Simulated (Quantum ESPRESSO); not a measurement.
**CrTe: parallel and opposed starts**

A self-consistent run ends on one state, which hangs on the start. Several orders of CrTe are started in Quantum ESPRESSO and their energies compared.

Main program and level: Quantum ESPRESSO 7.5; PBE with U = 3.5 eV on Cr d (ortho-atomic projectors); plane waves with GBRV 1.5 PBE potentials, no spin-orbit coupling.

This is a report of a sequence of runs, with most program output left out.

## Step 1: The structure

Symmetry: P6_3/mmc, No. 194, hexagonal system. Conventional cell: a = 3.981 Å, b = 3.981 Å, c = 6.211 Å, α = 90.00°, β = 90.00°, γ = 120.00°. Cr has 6 Te at 2.77 Å and 2 Cr at 3.11 Å nearest. Nearest to Te lie 6 Cr at 2.77 Å. Farther neighbours and most contacts between anions are not listed.

The cell comes from the Crystallography Open Database.

## Step 2: Run 1 (ferro ++)

The signs are those of the starting moments on the seeded atoms, the atoms that are given a moment.

Contents of pw.in:

```
&CONTROL
  calculation = 'scf'
  prefix = 'pwscf'
  outdir = './tmp'
  pseudo_dir = './pseudo'
  disk_io = 'nowf'
/
&SYSTEM
  ibrav = 0
  celldm(1) = 8
  nat = 4
  ntyp = 2
  ecutwfc = 40
  ecutrho = 280
  nbnd = 31
  occupations = 'smearing'
  smearing = 'fd'
  degauss = 0.00367493
  nspin = 2
  starting_magnetization(1) = 0.2143
  starting_magnetization(2) = 0
/
&ELECTRONS
  conv_thr = 8d-09
  electron_maxstep = 150
  mixing_beta = 0.3
/
ATOMIC_SPECIES
Cr     51.9961 cr_pbe_v1.5.uspp.F.UPF
Te    127.6000 te_pbe_v1.uspp.F.UPF
CELL_PARAMETERS alat
   0.9403749627669    0.0000000000000    0.0000000000000
  -0.4701874813834    0.8143886068470    0.0000000000000
   0.0000000000000    0.0000000000000    1.4671361200063
ATOMIC_POSITIONS crystal
Cr      0.0000000000    0.0000000000    0.0000000000
Cr      0.0000000000    0.0000000000    0.5000000000
Te      0.3333333333    0.6666666667    0.2500000000
Te      0.6666666667    0.3333333333    0.7500000000
K_POINTS automatic
8 8 4 0 0 0
HUBBARD {ortho-atomic}
U Cr-3d 3.5000
```

Run with:

```sh
$ OMP_NUM_THREADS=1 mpirun -n 4 pw.x -nk 4 -in pw.in > pw.out
```

Elapsed: 21 s, on 4 MPI ranks of Intel Xeon Platinum 8488C (Sapphire Rapids), shared host; peak memory 0.56 GiB; 83 s of CPU time.

Spin moment in the atom's sphere by atom:

| atom | spin moment in the atom's sphere (μB) |
| --- | --- |
| Cr1 | 3.88 |
| Cr2 | 3.88 |
| Te3 | -0.20 |
| Te4 | -0.20 |

Read from the output:

* smearing term TS: 0.01025 eV
* magnetization: 8 μB
* absolute magnetization: 9.021 μB
* final state: ferromagnetic

## Step 3: Start 2: antiferro +−

pw.in, as its differences from that of step 2:

```diff
@@ -11,6 +11,6 @@
   nat = 4
-  ntyp = 2
+  ntyp = 3
   ecutwfc = 40
   ecutrho = 280
-  nbnd = 31
+  nbnd = 28
   occupations = 'smearing'
@@ -20,3 +20,4 @@
   starting_magnetization(1) = 0.2143
-  starting_magnetization(2) = 0
+  starting_magnetization(2) = -0.2143
+  starting_magnetization(3) = 0
 /
@@ -28,3 +29,4 @@
 ATOMIC_SPECIES
-Cr     51.9961 cr_pbe_v1.5.uspp.F.UPF
+Cr1    51.9961 cr_pbe_v1.5.uspp.F.UPF
+Cr2    51.9961 cr_pbe_v1.5.uspp.F.UPF
 Te    127.6000 te_pbe_v1.uspp.F.UPF
@@ -35,4 +37,4 @@
 ATOMIC_POSITIONS crystal
-Cr      0.0000000000    0.0000000000    0.0000000000
-Cr      0.0000000000    0.0000000000    0.5000000000
+Cr1     0.0000000000    0.0000000000    0.0000000000
+Cr2     0.0000000000    0.0000000000    0.5000000000
 Te      0.3333333333    0.6666666667    0.2500000000
@@ -42,2 +44,3 @@
 HUBBARD {ortho-atomic}
-U Cr-3d 3.5000
+U Cr1-3d 3.5000
+U Cr2-3d 3.5000
```

It took 26 s on 4 MPI ranks; peak memory 0.58 GiB.

Spin moment in the atom's sphere by atom:

| atom | spin moment in the atom's sphere (μB) |
| --- | --- |
| Cr1 | 3.81 |
| Cr2 | -3.81 |
| Te3 | 0.00 |
| Te4 | 0.00 |

Read from the output:

* smearing term TS: 0.03532 eV
* magnetization: 0 μB
* absolute magnetization: 8.531 μB
* final state: antiferromagnetic

## Step 4: Run 3, typed as antiferro q=(0,0,1/2) +−+−

The cell is doubled to 8 atoms to hold this order. The wavevector q is in fractions of the reciprocal vectors of the crystal's primitive cell, as the cells of these inputs are built from it; moments change sign between cells as cos(2π q·R).

pw.in, as its differences from that of step 3:

```diff
@@ -10,3 +10,3 @@
   celldm(1) = 8
-  nat = 4
+  nat = 8
   ntyp = 3
@@ -14,3 +14,3 @@
   ecutrho = 280
-  nbnd = 28
+  nbnd = 52
   occupations = 'smearing'
@@ -24,3 +24,3 @@
 &ELECTRONS
-  conv_thr = 8d-09
+  conv_thr = 1.6d-08
   electron_maxstep = 150
@@ -35,3 +35,3 @@
   -0.4701874813834    0.8143886068470    0.0000000000000
-   0.0000000000000    0.0000000000000    1.4671361200063
+   0.0000000000000    0.0000000000000    2.9342722400127
 ATOMIC_POSITIONS crystal
@@ -39,6 +39,10 @@
 Cr2     0.0000000000    0.0000000000    0.5000000000
-Te      0.3333333333    0.6666666667    0.2500000000
-Te      0.6666666667    0.3333333333    0.7500000000
+Cr1     0.0000000000    0.0000000000    0.2500000000
+Cr2     0.0000000000    0.0000000000    0.7500000000
+Te      0.3333333333    0.6666666667    0.1250000000
+Te      0.3333333333    0.6666666667    0.6250000000
+Te      0.6666666667    0.3333333333    0.3750000000
+Te      0.6666666667    0.3333333333    0.8750000000
 K_POINTS automatic
-8 8 4 0 0 0
+8 8 2 0 0 0
 HUBBARD {ortho-atomic}
```

It took 67 s on 4 MPI ranks; peak memory 1 GiB; 4.5 min of CPU time.

Spin moment in the atom's sphere by atom:

| atom | spin moment in the atom's sphere (μB) |
| --- | --- |
| Cr1 | 3.85 |
| Cr2 | -3.85 |
| Cr3 | 3.85 |
| Cr4 | -3.85 |
| Te5 | -0.19 |
| Te6 | 0.19 |
| Te7 | 0.00 |
| Te8 | 0.00 |

Read from the output:

```
smearing term TS       : 0.02738 eV
magnetization          : 0 μB
absolute magnetization : 17.57 μB
final state            : antiferromagnetic
```

## Step 5: Run 4, typed as antiferro q=(0,1/2,0) +−−+

This order needs a doubled cell of 8 atoms.

Contents of pw.in:

```
&CONTROL
  calculation = 'scf'
  prefix = 'pwscf'
  outdir = './tmp'
  pseudo_dir = './pseudo'
  disk_io = 'nowf'
/
&SYSTEM
  ibrav = 0
  celldm(1) = 8
  nat = 8
  ntyp = 3
  ecutwfc = 40
  ecutrho = 280
  nbnd = 52
  occupations = 'smearing'
  smearing = 'fd'
  degauss = 0.00367493
  nspin = 2
  starting_magnetization(1) = 0.2143
  starting_magnetization(2) = -0.2143
  starting_magnetization(3) = 0
/
&ELECTRONS
  conv_thr = 1.6d-08
  electron_maxstep = 150
  mixing_beta = 0.3
/
ATOMIC_SPECIES
Cr1    51.9961 cr_pbe_v1.5.uspp.F.UPF
Cr2    51.9961 cr_pbe_v1.5.uspp.F.UPF
Te    127.6000 te_pbe_v1.uspp.F.UPF
CELL_PARAMETERS alat
   0.9403749627669    0.0000000000000    0.0000000000000
  -0.9403749627669    1.6287772136941    0.0000000000000
   0.0000000000000    0.0000000000000    1.4671361200063
ATOMIC_POSITIONS crystal
Cr1     0.0000000000    0.0000000000    0.0000000000
Cr2     0.0000000000    0.5000000000    0.0000000000
Cr2     0.0000000000    0.0000000000    0.5000000000
Cr1     0.0000000000    0.5000000000    0.5000000000
Te      0.3333333333    0.3333333334    0.2500000000
Te      0.3333333333    0.8333333333    0.2500000000
Te      0.6666666667    0.1666666666    0.7500000000
Te      0.6666666667    0.6666666666    0.7500000000
K_POINTS automatic
8 4 4 0 0 0
HUBBARD {ortho-atomic}
U Cr1-3d 3.5000
U Cr2-3d 3.5000
```

Run time: 2.1 min. Hardware: 4 MPI ranks; peak memory 1.4 GiB.

Numbers from this step:

```
smearing term TS       : 0.03375 eV
magnetization          : 0 μB
absolute magnetization : 17.38 μB
final state            : antiferromagnetic
largest moment         : 3.823 μB
```

## Step 6: Run 5, typed as antiferro q=(0,1/2,0) +−+−

The cell is doubled to 8 atoms to hold this order.

pw.in, as its differences from that of step 5:

```diff
@@ -39,4 +39,4 @@
 Cr2     0.0000000000    0.5000000000    0.0000000000
-Cr2     0.0000000000    0.0000000000    0.5000000000
-Cr1     0.0000000000    0.5000000000    0.5000000000
+Cr1     0.0000000000    0.0000000000    0.5000000000
+Cr2     0.0000000000    0.5000000000    0.5000000000
 Te      0.3333333333    0.3333333334    0.2500000000
```

Run time: 2 min. Hardware: 4 MPI ranks; peak memory 1.3 GiB; 7.8 min of CPU time.

Read from the output:

```
smearing term TS       : 0.03730 eV
magnetization          : 0 μB
absolute magnetization : 17.18 μB
final state            : antiferromagnetic
largest moment         : 3.810 μB
```

## Step 7: Run 6 (no spin polarisation)

Contents of pw.in:

```
&CONTROL
  calculation = 'scf'
  prefix = 'pwscf'
  outdir = './tmp'
  pseudo_dir = './pseudo'
  disk_io = 'nowf'
/
&SYSTEM
  ibrav = 0
  celldm(1) = 8
  nat = 4
  ntyp = 2
  ecutwfc = 40
  ecutrho = 280
  nbnd = 28
  occupations = 'smearing'
  smearing = 'fd'
  degauss = 0.00367493
/
&ELECTRONS
  conv_thr = 8d-09
  electron_maxstep = 150
  mixing_beta = 0.3
/
ATOMIC_SPECIES
Cr     51.9961 cr_pbe_v1.5.uspp.F.UPF
Te    127.6000 te_pbe_v1.uspp.F.UPF
CELL_PARAMETERS alat
   0.9403749627669    0.0000000000000    0.0000000000000
  -0.4701874813834    0.8143886068470    0.0000000000000
   0.0000000000000    0.0000000000000    1.4671361200063
ATOMIC_POSITIONS crystal
Cr      0.0000000000    0.0000000000    0.0000000000
Cr      0.0000000000    0.0000000000    0.5000000000
Te      0.3333333333    0.6666666667    0.2500000000
Te      0.6666666667    0.3333333333    0.7500000000
K_POINTS automatic
8 8 4 0 0 0
HUBBARD {ortho-atomic}
U Cr-3d 3.5000
```

Run time: 97 s. Hardware: 4 MPI ranks; peak memory 0.47 GiB.

Residual by cycle:

cycle, log10 residual and a bar from the least value:
```
        1        1.7 ##############################
       15       -2.1 ####
       28       -2.6 
       42       -2.1 ####
       55       -2.2 ###
       69       -2.6 
       82       -2.2 ###
       96       -1.7 ######
      109       -1.1 ###########
      123       -1.0 ###########
      136       -0.6 ##############
      150       -2.1 ####
```

The run stopped without converging, so none of its numbers is a property of the system.

After 150 cycles the residual stands at 0.0084, against 0.0026 at cycle 76 and a least value of 0.0018. The cap of 150 cycles in the input ended the loop.

## Step 8: Energies of the orders

An order is kept where moments of 0.15 μB or more survive with the typed signs; meshes match where a doubled cell samples the same k points as the first cell.

Orders:

| start | final state | typed order kept | energy over the lowest (meV a seeded atom) | largest site moment (μB) | net moment (μB a cell of the first run) | mesh matched | CPU time (s) |
| --- | --- | --- | --- | --- | --- | --- | --- |
| ferro ++ | ferromagnetic | yes | 0 | 3.88 | 8 | yes | 83.34 |
| antiferro +- | antiferromagnetic | yes | 250.5 | 3.812 | 0 | yes | 103.4 |
| antiferro q=(0,0,1/2) +-+- | antiferromagnetic | yes | 122.5 | 3.845 | 0 | yes | 268.3 |
| antiferro q=(0,1/2,0) +--+ | antiferromagnetic | yes | 119.2 | 3.823 | 0 | yes | 504.9 |
| antiferro q=(0,1/2,0) +-+- | antiferromagnetic | yes | 182.3 | 3.81 | 0 | yes | 468.6 |

## Step 9: Occupations of the corrected shells in the lowest state

Occupations of the Hubbard shells:

| block | type | shell | spin | electrons | occupation numbers |
| --- | --- | --- | --- | --- | --- |
| 1 | Cr | 3d | up | 4.434 | 0.787 0.787 0.949 0.955 0.955 |
| 1 | Cr | 3d | down | 0.2386 | 0.018 0.018 0.024 0.090 0.090 |
| 2 | Cr | 3d | up | 4.434 | 0.787 0.787 0.949 0.955 0.955 |
| 2 | Cr | 3d | down | 0.2386 | 0.018 0.018 0.024 0.090 0.090 |

## Step 10: What came out

```json
{"lowest state found": "ferromagnetic (from ferro ++)", "largest site moment": "3.88 μB", "next state with moments": "antiferromagnetic, 119 meV a seeded atom higher"}
```

What this shows: This is the lowest of 5 collinear or spinless starts, no proof of the ground state. 1 further start did not converge. Degenerate orbitals of a corrected shell are partly filled. Whether a state of lower symmetry lies under this one was not tested; under a U it often does.

[Logs and program files are shortened in this print: banners, set-up blocks, solver, clock and traceback lines can be left out without a mark of their own.]

[Logs are printed without paths, hosts, clocks, repeated set-up lines and the standing remarks that a program may print on its own settings, such as how far it seeks lower states.]

[Hosts, paths, dates, database ids (printed as entryN), source tags and the programs' standing remarks are cut or masked in the printed files.]

[Where a cell is said to come from a database of computed structures, the database is the Materials Project.]
